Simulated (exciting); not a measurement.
# Core excitons at the O K edge of TiZnO3, part 3 of 3

Aim: the O K absorption edge of TiZnO3 with the electron–hole interaction treated explicitly, and what each term of the kernel does.

exciting sodium; X-ray absorption, core-level Bethe-Salpeter equation, exchange and statically screened direct term, Tamm-Dancoff, all-electron LAPW+lo LDA.

So far. Step 7 (Direct term alone): Maxima (height): -1.4 eV (1.03), -0.5 eV (0.73), 1.5 eV (1.01), 7.9 eV (0.66) and 10.4 eV (0.63); 2 lower ones aren't listed. Against the singlet run the r.m.s. difference is 3 %. The highest maximum lies at -1.4 eV (1.03), against 1.6 eV (1.00). Step 8 (A changed run): Wall time by task: xsgeneigvec 50 s, screen 2.1 min, scrcoulint 1.8 min, exccoulint 3.9 s, bse 13 s.

### Step 9. Ground state with other settings

Level of this step: all-electron LAPW+lo DFT, LDA, ZORA valence, Dirac core, self-consistent field (exciting).

In this try the input is made faulty on purpose, to show what that does.

File input.xml:

```
<input>
  <title>TiZnO3</title>
  <structure speciespath="." autormt="false" epslat="1.0e-5">
    <crystal>
      <basevect>4.8584025885 2.8050000422 8.7882977376</basevect>
      <basevect>-4.8584025885 2.8050000422 8.7882977376</basevect>
      <basevect>0.0000000000 -5.6100000846 8.7882977376</basevect>
    </crystal>
    <species speciesfile="Zn.xml" rmt="2.092">
      <atom coord="0.7203030000 0.7203030000 0.7203030000"/>
      <atom coord="0.2203030000 0.2203030000 0.2203030000"/>
    </species>
    <species speciesfile="Ti.xml" rmt="1.990">
      <atom coord="0.9989860000 0.9989860000 0.9989860000"/>
      <atom coord="0.4989860000 0.4989860000 0.4989860000"/>
    </species>
    <species speciesfile="O.xml" rmt="1.442">
      <atom coord="0.2786180000 0.8939280000 0.6376960000"/>
      <atom coord="0.6376960000 0.2786180000 0.8939280000"/>
      <atom coord="0.8939280000 0.6376960000 0.2786180000"/>
      <atom coord="0.3939280000 0.7786180000 0.1376960000"/>
      <atom coord="0.1376960000 0.3939280000 0.7786180000"/>
      <atom coord="0.7786180000 0.1376960000 0.3939280000"/>
    </species>
  </structure>
  <groundstate do="fromscratch" xctype="LDA_PW" ngridk="3 3 3" rgkmax="3.5" gmaxvr="14" nempty="8" swidth="0.001" maxscl="100" epsengy="1e-5"/>
</input>
```

File SPECIES.xml, added lines:

```
<lo l="L">  <!-- L = 0, 1, 2 -->
  <wf matchingOrder="0" trialEnergy="0.1500" searchE="false"/>
  <wf matchingOrder="1" trialEnergy="0.1500" searchE="false"/>
  <wf matchingOrder="0" trialEnergy="0.9000" searchE="false"/>
</lo>
```

Command:

```
$ OMP_NUM_THREADS=1 mpirun -n 2 exciting
```

Numbers of over 12 decimals in the logs are rounded to 6 here.

The program printed:

```text
EXCITING SODIUM started
********************************************************************************
* Ground-state run starting from atomic densities                              *
********************************************************************************
+ Starting initialization                                                      +
[... lattice and species ...]
 Spin treatment                             :    spin-unpolarised
 Number of Bravais lattice symmetries       :      12
[...]
valence-band maximum at    2      0.3333  0.0000  0.0000
     conduction-band minimum at    5      0.6667  0.3333  0.0000
+ Self-consistent loop stopped                                                 +
 STATE.OUT is written
********************************************************************************
* Groundstate module stopped                                                   *
********************************************************************************
 Total time spent (seconds)                 :        47.17
| EXCITING SODIUM stopped                                                      =
[key lines of the parts left out:]
Total energy                               :     -5737.83543810
Fermi energy                               :         0.21793163
```

Run time: 48 s. Hardware: 2 MPI ranks of Arm Neoverse V2, shared host.

Against the second ground state the total energy moves by 6520 meV an atom and the gap by 0.28 eV.

### Step 10. Another input

Edit input.xml of step 9 so:

```diff
@@ -25,3 +25,20 @@
   </structure>
-  <groundstate do="fromscratch" xctype="LDA_PW" ngridk="3 3 3" rgkmax="3.5" gmaxvr="14" nempty="8" swidth="0.001" maxscl="100" epsengy="1e-5"/>
+  <groundstate do="skip" xctype="LDA_PW" ngridk="3 3 3" rgkmax="3.5" gmaxvr="14" nempty="8" swidth="0.001" maxscl="100" epsengy="1e-5"/>
+  <xs xstype="BSE" ngridk="3 3 3" ngridq="3 3 3" vkloff="0.097 0.273 0.493" rgkmax="3.5" nempty="50" gqmax="3" lmaxapwwf="5" lmaxemat="2" broad="0.01654" tevout="true">
+    <energywindow intv="18.185 19.802" points="439"/>
+    <screening screentype="full" nempty="77"/>
+    <BSE xas="true" xasspecies="3" xasatom="1" xasedge="K" bsetype="singlet" nstlxas="1 46"/>
+    <qpointset>
+      <qpoint>0 0 0</qpoint>
+    </qpointset>
+    <plan>
+      <doonly task="xsgeneigvec"/>
+      <doonly task="writepmatxs"/>
+      <doonly task="scrgeneigvec"/>
+      <doonly task="scrwritepmat"/>
+      <doonly task="screen"/>
+      <doonly task="scrcoulint"/>
+      <doonly task="exccoulint"/>
+    </plan>
+  </xs>
 </input>
```

Command:

```
$ OMP_NUM_THREADS=1 mpirun -n 2 exciting
```

The program printed:

```text
| EXCITING SODIUM started for task xsgeneigvec ( 301)                          =
One-shot GS runs for BSE calculations
One-shot GS runs for k+qmt/2 grids
Info(xsgeneigvec): Generating eigenvectors for Q-point      1
Info(xsgeneigvec): Generation of eigenvectors finished
| EXCITING SODIUM started for task writepmatxs ( 320)                          =
Info(writepmatxs): Momentum matrix elements finished
| EXCITING SODIUM started for task scrgeneigvec ( 401)                         =
One-shot GS runs for BSE calculations
One-shot GS runs for k+qmt/2 grids
Info(xsgeneigvec): Generating eigenvectors for Q-point      1
Using screening GS parameters.
Info(xsgeneigvec): Generation of eigenvectors finished
| EXCITING SODIUM started for task scrwritepmat ( 420)                         =
Info(writepmatxs): Momentum matrix elements finished
Info(scrwritepmat): Momentum matrix elements for screening finished
| EXCITING SODIUM started for task screen ( 430)                               =
Info(screenlauncher): Calculating screening for unshifted q-grid.
Info(screenlauncher): Number of q points:      10
Info(screenlauncher): lowest (partially)  unoccupied state:     49
Info(screenlauncher): highest (partially) occupied state  :     48
Info(screenlauncher): number of occupied states considered:   48
Info(screenlauncher): number of unoccupied states considered:   78
Info(screenlauncher): Starting loop over q-points
Warning(init2/xs): input%xs%gqmax >= gkmax:    3.000000000       2.427184466    
Warning(init2/xs): input%xs%gqmax >= gkmax:    3.000000000       2.427184466    
Warning(init2/xs): input%xs%gqmax >= gkmax:    3.000000000       2.427184466    
Warning(init2/xs): input%xs%gqmax >= gkmax:    3.000000000       2.427184466    
[...]
Warning(init2/xs): input%xs%gqmax >= gkmax:    3.000000000       2.427184466    
Warning(init2/xs): input%xs%gqmax >= gkmax:    3.000000000       2.427184466
```

Wall time 4.9 min (2 MPI ranks).

The run was cut off at its time limit.

What this input changed: basis cutoff rgkmax from 6.5 to 3.5.

### Step 11. The levels of theory side by side

```tsv
level	curve passes 0.15 (eV)	highest maximum (eV)	its height
IP	-0.6	3.9	0.96
RPA	-0.5	3.9	0.95
direct only	-2.6	-1.4	1.03
singlet	-2.6	1.6	1.00
```

```tsv
E (eV)	IP	RPA	direct only	singlet
-6.0	0.01	0.01	0.02	0.02
-5.0	0.01	0.01	0.03	0.03
-4.0	0.02	0.02	0.05	0.05
-3.0	0.03	0.03	0.11	0.10
-2.0	0.04	0.04	0.39	0.36
-1.0	0.09	0.09	0.79	0.78
0.0	0.40	0.37	0.66	0.64
1.0	0.58	0.57	0.81	0.78
2.0	0.38	0.36	0.91	0.91
3.0	0.69	0.66	0.78	0.79
4.0	0.95	0.94	0.36	0.36
5.0	0.39	0.40	0.35	0.35
6.0	0.38	0.37	0.58	0.58
7.0	0.48	0.47	0.52	0.52
8.0	0.48	0.47	0.65	0.66
9.0	0.75	0.75	0.37	0.38
10.0	0.38	0.39	0.55	0.55
11.0	0.53	0.53	0.60	0.61
12.0	0.73	0.73	0.44	0.45
13.0	0.66	0.68	0.29	0.30
14.0	0.45	0.47	0.24	0.24
15.0	0.36	0.37	0.24	0.24
16.0	0.38	0.39	0.23	0.24
17.0	0.36	0.37	0.18	0.19
18.0	0.27	0.28	0.13	0.14
19.0	0.18	0.19	0.12	0.12
20.0	0.17	0.18	0.14	0.14
21.0	0.22	0.22	0.19	0.19
```

### Step 12. Results

```
absorber and edge   : O K, atom 5
surroundings        : 1 Ti at 1.87 Å, 1 Zn at 2.03 Å, 1 Ti at 2.16 Å and 1 Zn at 2.28 Å (4-fold, site symmetry 1)
first bright state  : -1.40 eV from the Kohn–Sham onset, on this mesh
highest maximum     : 1.6 eV
cost of the BSE run : 35 min on 2 MPI ranks of Arm Neoverse V2, shared host; the last task ran on as many threads
```

Is a core exciton bound? Yes on this mesh: the first bright state (over 5 % of the brightest) lies at -1.40 eV from the Kohn–Sham onset. Exchange alone changes the independent-particle spectrum by 3 % r.m.s. Leaving exchange out of the full kernel changes the spectrum by 3 % r.m.s. With 27 k points the binding energies are rough, and fine structure above the first lines is partly noise of the mesh. Exchange and the short-range direct term aren't converged in the kernel cutoff. The zero comes from the shifted mesh, which comes near the band minimum without meeting it. The Kohn–Sham onset, 503 eV, is no photon energy: the scale needs a rigid shift. No quasiparticle correction widens the gap or stretches the bands. Vibrations and energy-dependent lifetimes are left out. The structure is a Materials Project entry, computed there, and may be a hypothetical form.

[Banner, clock and machine lines of the logs are left out without a mark of their own.]

[Logs are printed without paths, hosts, clocks, repeated set-up lines and the standing remarks that a program may print on its own settings, such as how far it seeks lower states.]

[Hosts, paths, dates, database ids (printed as entryN), source tags and the programs' standing remarks are cut or masked in the printed files.]
